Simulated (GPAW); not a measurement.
## Quasiparticle gap of RbH (Fm-3m) in GPAW

Symmetry: Fm-3m, No. 225, cubic system. The conventional cell has a = 6.037 Å, b = 6.037 Å, c = 6.037 Å, α = 90.00°, β = 90.00°, γ = 90.00°. Nearest to Rb lie 6 H at 3.02 Å. Nearest to H lie 6 Rb at 3.02 Å. Farther neighbours are not listed.

```
method               : DFT, LDA, plane waves, PAW (and 1 further level or step)
program              : GPAW 26.7.0
settings of one run  : cutoff 600 eV, GPAW PAW setups 1.2.1 data release, 4×4×4 k-mesh, nbands 503
cost                 : 3 runs, 82 s in all on 4 MPI ranks of Arm Neoverse V2, shared host (the runs of this entry)
notes                : The database entry behind the starting cell differs from later determinations by our own check (0.1 to 0.3 % short, probably kX units). The cell and positions come from the Crystallography Open Database and are kept as given unless a step says otherwise. Limits: no spin-orbit coupling. Bands and cutoff are finite, so the gap is not at the basis limit. The miss can reach some tenths of an eV and take either sign; the mesh is an error of its own.
LDA gap              : 2.54 eV, direct
G0W0 gap on the mesh : 5.15 eV
GW settings          : 4×4×4 mesh, 229 bands, screening to 150 eV, Godby-Needs plasmon pole
known limits         : not at the basis limit; no spin-orbit coupling
```

G0W0 moves the gap on the mesh from 2.54 eV to 5.15 eV (+2.62 eV), with Z of 0.80 and 0.85 at the edges. Only 2 of the mesh's irreducible points were corrected, so a valley elsewhere could overtake.

[Paths, hosts, dates, memory and timing lines, banners, echoed tables and standing remarks are left out of the program output.]

[Logs are printed without paths, hosts, clocks, repeated set-up lines and the standing remarks that a program may print on its own settings, such as how far it seeks lower states.]

[Runs of the session that timed out or met a known fault of the program may be left out.]

[Hosts, paths, dates, database ids (printed as entryN), source tags and the programs' standing remarks are cut or masked in the printed files.]
